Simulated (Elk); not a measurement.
# Magnetic state of CeCl3 from several starts, part 2 of 2

Aim: find out whether CeCl3 carries moments, and which collinear order costs least.

Elk 11.2.3 (patched build); PBE; all-electron APW+lo, Dirac cores, scalar-relativistic bands.

So far. Step 2 (Start 1: ferro ++): After 28 cycles the largest moment stands at 0.998 μB.

## 3. Run 2 (antiferro +-)

Another pattern of signs weighs the neighbour shells otherwise.

Contents of elk.in:

```
tasks
  0

xctype
  20

reducebf
  0.6

epsengy
  1e-05

maxscl
  100

rgkmax
  7.0

nempty
  8

swidth
  0.003

lmaxi
  3

spinpol
  .true.

sppath
  './'

avec
  14.18150759553 0.00000000000 0.00000000000
  -7.09075379776 12.28154584172 0.00000000000
  0.00000000000 0.00000000000 8.12207578377

atoms
  2
  'Ce.in'
  2
  0.6666666700 0.3333333300 0.7500000000   0.000000 0.000000 -0.100000
  0.3333333300 0.6666666700 0.2500000000   0.000000 0.000000 0.100000
  'Cl.in'
  6
  0.9146204500 0.6112852300 0.2500000000   0.000000 0.000000 0.000000
  0.0853795500 0.3887147700 0.7500000000   0.000000 0.000000 0.000000
  0.6112852300 0.6966647800 0.7500000000   0.000000 0.000000 0.000000
  0.3887147700 0.3033352200 0.2500000000   0.000000 0.000000 0.000000
  0.3033352200 0.9146204500 0.7500000000   0.000000 0.000000 0.000000
  0.6966647800 0.0853795500 0.2500000000   0.000000 0.000000 0.000000

ngridk
  6 6 6
```

Command:

```bash
> OMP_NUM_THREADS=8 elk
```

Numbers of over 12 decimals in the logs are rounded to 6 here.

Log:

```text
Warning(init1): few empty states an atom for a second variation :    8.000000000
 they are its basis, with spin, DFT+U, afieldc (12 by default), in Hartree-Fock and RDMFT; 30 and more for pressures
Warning(gndstate): failed to reach self-consistency after 100 loops
Warning(gndstate): core states of species 1 leak from the muffin-tin :   0.1340778066E-03

--- INFO.OUT ---
┌─────────────────────────┐
│ Elk code version 11.2.3 │
└─────────────────────────┘

All units are atomic (Hartree, Bohr, etc.)

┌─────────────────────────────────────────────────┐
│ Ground-state run starting from atomic densities │
└─────────────────────────────────────────────────┘

Lattice vectors :
   14.18150760       0.000000000       0.000000000
  -7.090753798       12.28154584       0.000000000
   0.000000000       0.000000000       8.122075784

Species : 1 (Ce)
 muffin-tin radius :    2.800000000
 atomic positions (lattice), magnetic fields (Cartesian) :
  1 :   0.16666667  0.33333333  0.25000000    0.00000000  0.00000000 -0.10000000
  2 :  -0.16666667 -0.33333333 -0.25000000    0.00000000  0.00000000  0.10000000

Species : 2 (Cl)
 muffin-tin radius :    2.200000000
 atomic positions (lattice), magnetic fields (Cartesian) :
  1 :   0.41462045 -0.38871477 -0.25000000    0.00000000  0.00000000  0.00000000
  2 :  -0.41462045  0.38871477  0.25000000    0.00000000  0.00000000  0.00000000
  3 :   0.11128523 -0.30333522  0.25000000    0.00000000  0.00000000  0.00000000
  4 :  -0.11128523  0.30333522 -0.25000000    0.00000000  0.00000000  0.00000000
  5 :  -0.19666478 -0.08537955  0.25000000    0.00000000  0.00000000  0.00000000
  6 :   0.19666478  0.08537955 -0.25000000    0.00000000  0.00000000  0.00000000

Total number of atoms per unit cell :    8
Total muffin-tin volume :    451.5180738
 ratio of muffin-tin to unit cell volume :   0.3191777923

Spin treatment :
 spin-polarised
 global magnetic field (Cartesian) :    0.000000000       0.000000000       0.000000000
 collinear magnetisation in z-direction

Number of Bravais lattice symmetries :   24
Number of crystal symmetries         :   12
Crystal has inversion symmetry
Real symmetric eigensolver will be used

k-point grid :      6     6     6
k-point offset :    0.000000000       0.000000000       0.000000000
k-point set is reduced with full crystal symmetry group
Total number of k-points :       32

Muffin-tin radius times maximum |G+k| :    7.000000000
 using average radius
Maximum |G+k| for APW functions       :    2.978723404
Maximum (1/2)|G+k|²                   :    4.436396560
Maximum |G| for potential and density :    12.00000000
Constant for pseudocharge density :    8
 order of it for each species :   15  15
 order of it for pair densities of each species (exact exchange by exxq0 0: 15) :   14   8
Radial integration step length :    1

G-vector grid sizes :     56    56    32
[...]
gradient requirement :    1
 generalised gradient approximation (GGA)

Smearing type :    3
 Fermi-Dirac
Smearing width :   0.3000000000E-02
Effective electronic temperature (K) :    947.3250744

Mixing type :    3
 Broyden mixing, J. Phys. A: Math. Gen. 17, L317 (1984)

Kohn-Sham potential initialised from atomic data

┌──────────────────────────────┐
│ Self-consistent loop started │
└──────────────────────────────┘

[... earlier loops left out ...]

┌───────────────────┐
│ Loop number : 100 │
└───────────────────┘

Reached self-consistent loops maximum

Energies :
 Fermi                       :     0.166413
 sum of occupied eigenvalues :     -12521.149107561
 electron kinetic            :      21805.862582303
 core electron kinetic       :      21551.219821870
 Coulomb                     :     -41716.295164071
 Coulomb potential           :     -33558.637390400
 nuclear-nuclear             :     -1665.0955606453
 electron-nuclear            :     -46572.939898135
 Hartree                     :      6521.7402947091
 Madelung                    :     -24936.976468871
 xc potential                :     -768.34312058676
 xc effective B-field        :    -0.31422563428820E-01
 external B-field            :      0.000000
 exchange                    :     -579.52569024171
 correlation                 :     -10.436031308211
 electron entropic           :    -0.12756762038929E-01
 total energy                :     -20500.407060080
 (external B-field energy excluded from total)

Density of states at Fermi energy :    437.8956957
 (states/Hartree/unit cell)

Estimated indirect band gap :   0.1085990163E-02
 from k-point 22 to k-point 9
Estimated direct band gap   :   0.2446277114E-02
 at k-point 20

Charges :
 core                        :    152.0000000
 valence                     :    66.00000000
 interstitial                :    12.85701655
 muffin-tins (core leakage)
  species : 1 (Ce)
   atom 1                    :    55.50029366     (  0.1340778066E-03)
   atom 2                    :    55.50029366     (  0.1340778066E-03)
  species : 2 (Cl)
   atom 1                    :    15.69039936     (  0.1514863946E-04)
   atom 2                    :    15.69039936     (  0.1514863946E-04)
   atom 3                    :    15.69039936     (  0.1514863946E-04)
   atom 4                    :    15.69039936     (  0.1514863946E-04)
   atom 5                    :    15.69039936     (  0.1514863946E-04)
   atom 6                    :    15.69039936     (  0.1514863946E-04)
 total in muffin-tins        :    205.1429835
 total calculated charge     :    218.0000149
 total charge                :    218.0000000
[...]
Moments :
 interstitial                :  -0.5389342390E-10
 muffin-tins
  species : 1 (Ce)
   atom 1                    :   0.9898078191
   atom 2                    :  -0.9898078191
  species : 2 (Cl)
   atom 1                    :  -0.3047558865E-02
   atom 2                    :   0.3047558865E-02
   atom 3                    :   0.3047558865E-02
   atom 4                    :  -0.3047558865E-02
   atom 5                    :   0.3047558865E-02
   atom 6                    :  -0.3047558865E-02
 total in muffin-tins        :    0.000000000
 total moment                :  -0.5389342390E-10

┌──────────────────────────────┐
│ Self-consistent loop stopped │
└──────────────────────────────┘

Warning : core states of species 1 leak from the muffin-tin :   0.1340778066E-03

Wrote STATE.OUT
```

It took 19 min on 8 threads of Arm Neoverse V1, shared host; peak memory 1.4 GiB.

The run stopped without converging, so none of its numbers is a property of the system.

A smaller mixing step or another start is the usual next try.

After 100 loops the RMS change of the potential stands at 4e-04 Ha, and it does not fall steadily.

## 4. Run 3 (no spin polarisation)

A run without seeds gives the energy of the state without moments.

Changes to elk.in since step 3:

```diff
@@ -5,5 +5,2 @@
   20
-
-reducebf
-  0.6
 
@@ -27,5 +24,2 @@
 
-spinpol
-  .true.
-
 sppath
@@ -42,4 +36,4 @@
   2
-  0.6666666700 0.3333333300 0.7500000000   0.000000 0.000000 -0.100000
-  0.3333333300 0.6666666700 0.2500000000   0.000000 0.000000 0.100000
+  0.6666666700 0.3333333300 0.7500000000   0.000000 0.000000 0.000000
+  0.3333333300 0.6666666700 0.2500000000   0.000000 0.000000 0.000000
   'Cl.in'
```

Command:

```bash
> OMP_NUM_THREADS=8 elk
```

Log:

```text
Warning(gndstate): core states of species 1 leak from the muffin-tin :   0.1337008492E-03

--- INFO.OUT ---
┌─────────────────────────┐
│ Elk code version 11.2.3 │
└─────────────────────────┘

All units are atomic (Hartree, Bohr, etc.)

┌─────────────────────────────────────────────────┐
│ Ground-state run starting from atomic densities │
└─────────────────────────────────────────────────┘

Lattice vectors :
   14.18150760       0.000000000       0.000000000
  -7.090753798       12.28154584       0.000000000
[...]
atom 4                    :    15.68974298     (  0.1514654236E-04)
   atom 5                    :    15.68974298     (  0.1514654236E-04)
   atom 6                    :    15.68974298     (  0.1514654236E-04)
 total in muffin-tins        :    205.1360256
 total calculated charge     :    218.0000073
 total charge                :    218.0000000
 error                       :   0.7321989870E-05

┌──────────────────────────────┐
│ Self-consistent loop stopped │
└──────────────────────────────┘

Warning : core states of species 1 leak from the muffin-tin :   0.1337008492E-03

Wrote STATE.OUT

[key lines of the parts left out:]
total energy                :     -20500.392987247
```

Wall time 50 s (8 threads); peak memory 0.68 GiB.

Numbers from this step:

| Quantity | Value |
| --- | --- |
| density of states at the Fermi level | 21.72 states/eV/cell |
| final state | non-magnetic (no spin polarisation) |

It lies 157 meV a seeded atom over the first start.

## 5. Ranking

These are free energies at a smearing of 0.0816 eV, so its entropy term is in the differences. They are divided by the number of seeded atoms, so that cells of unlike size compare.

Orders:

```tsv
start	final state	typed order kept	energy over the lowest (meV a seeded atom)	largest sphere moment (μB)	net moment (μB a primitive cell)	DOS at the Fermi level (states/eV a primitive cell)	mesh matched	CPU time (s)
ferro ++	ferromagnetic	yes	0	0.9979	1.999	15.19	yes	2497
no spin polarisation	non-magnetic	-	156.9	0	0	21.72	yes	348.4
```

## 6. Summary of results

```json
{
 "lower run": "with moments",
 "largest site moment": "0.998 μB",
 "next state": "non-magnetic, 157 meV a seeded atom higher",
 "energy gained by spin polarisation": "157 meV a seeded atom"
}
```

In words: No opposed order could be compared. The parallel start holds moments up to 0.998 μB. 1 start gave no converged result and is missing from the ranking; a lower order may hide there. No antiferromagnetic order was obtained, so the session says nothing on how the moments order. Open f shells have many stationary orbital fillings, so the state need not be the lowest, and spin-only moments miss the orbital part. Without a U the functional spreads the 4f electrons too much, so the state and its energies are unreliable. With a GGA and lmaxo under 10 this build's totals carry angular errors that reach some ten meV an atom in oxides, so smaller differences are in doubt.

[Logs and program files are shortened in this print: banners, set-up blocks, solver, clock and traceback lines can be left out without a mark of their own.]

[Logs are printed without paths, hosts, clocks, repeated set-up lines and the standing remarks that a program may print on its own settings, such as how far it seeks lower states.]

[Hosts, paths, dates, database ids (printed as entryN), source tags and the programs' standing remarks are cut or masked in the printed files.]

[Where a cell is said to come from a database of computed structures, the database is the Materials Project.]
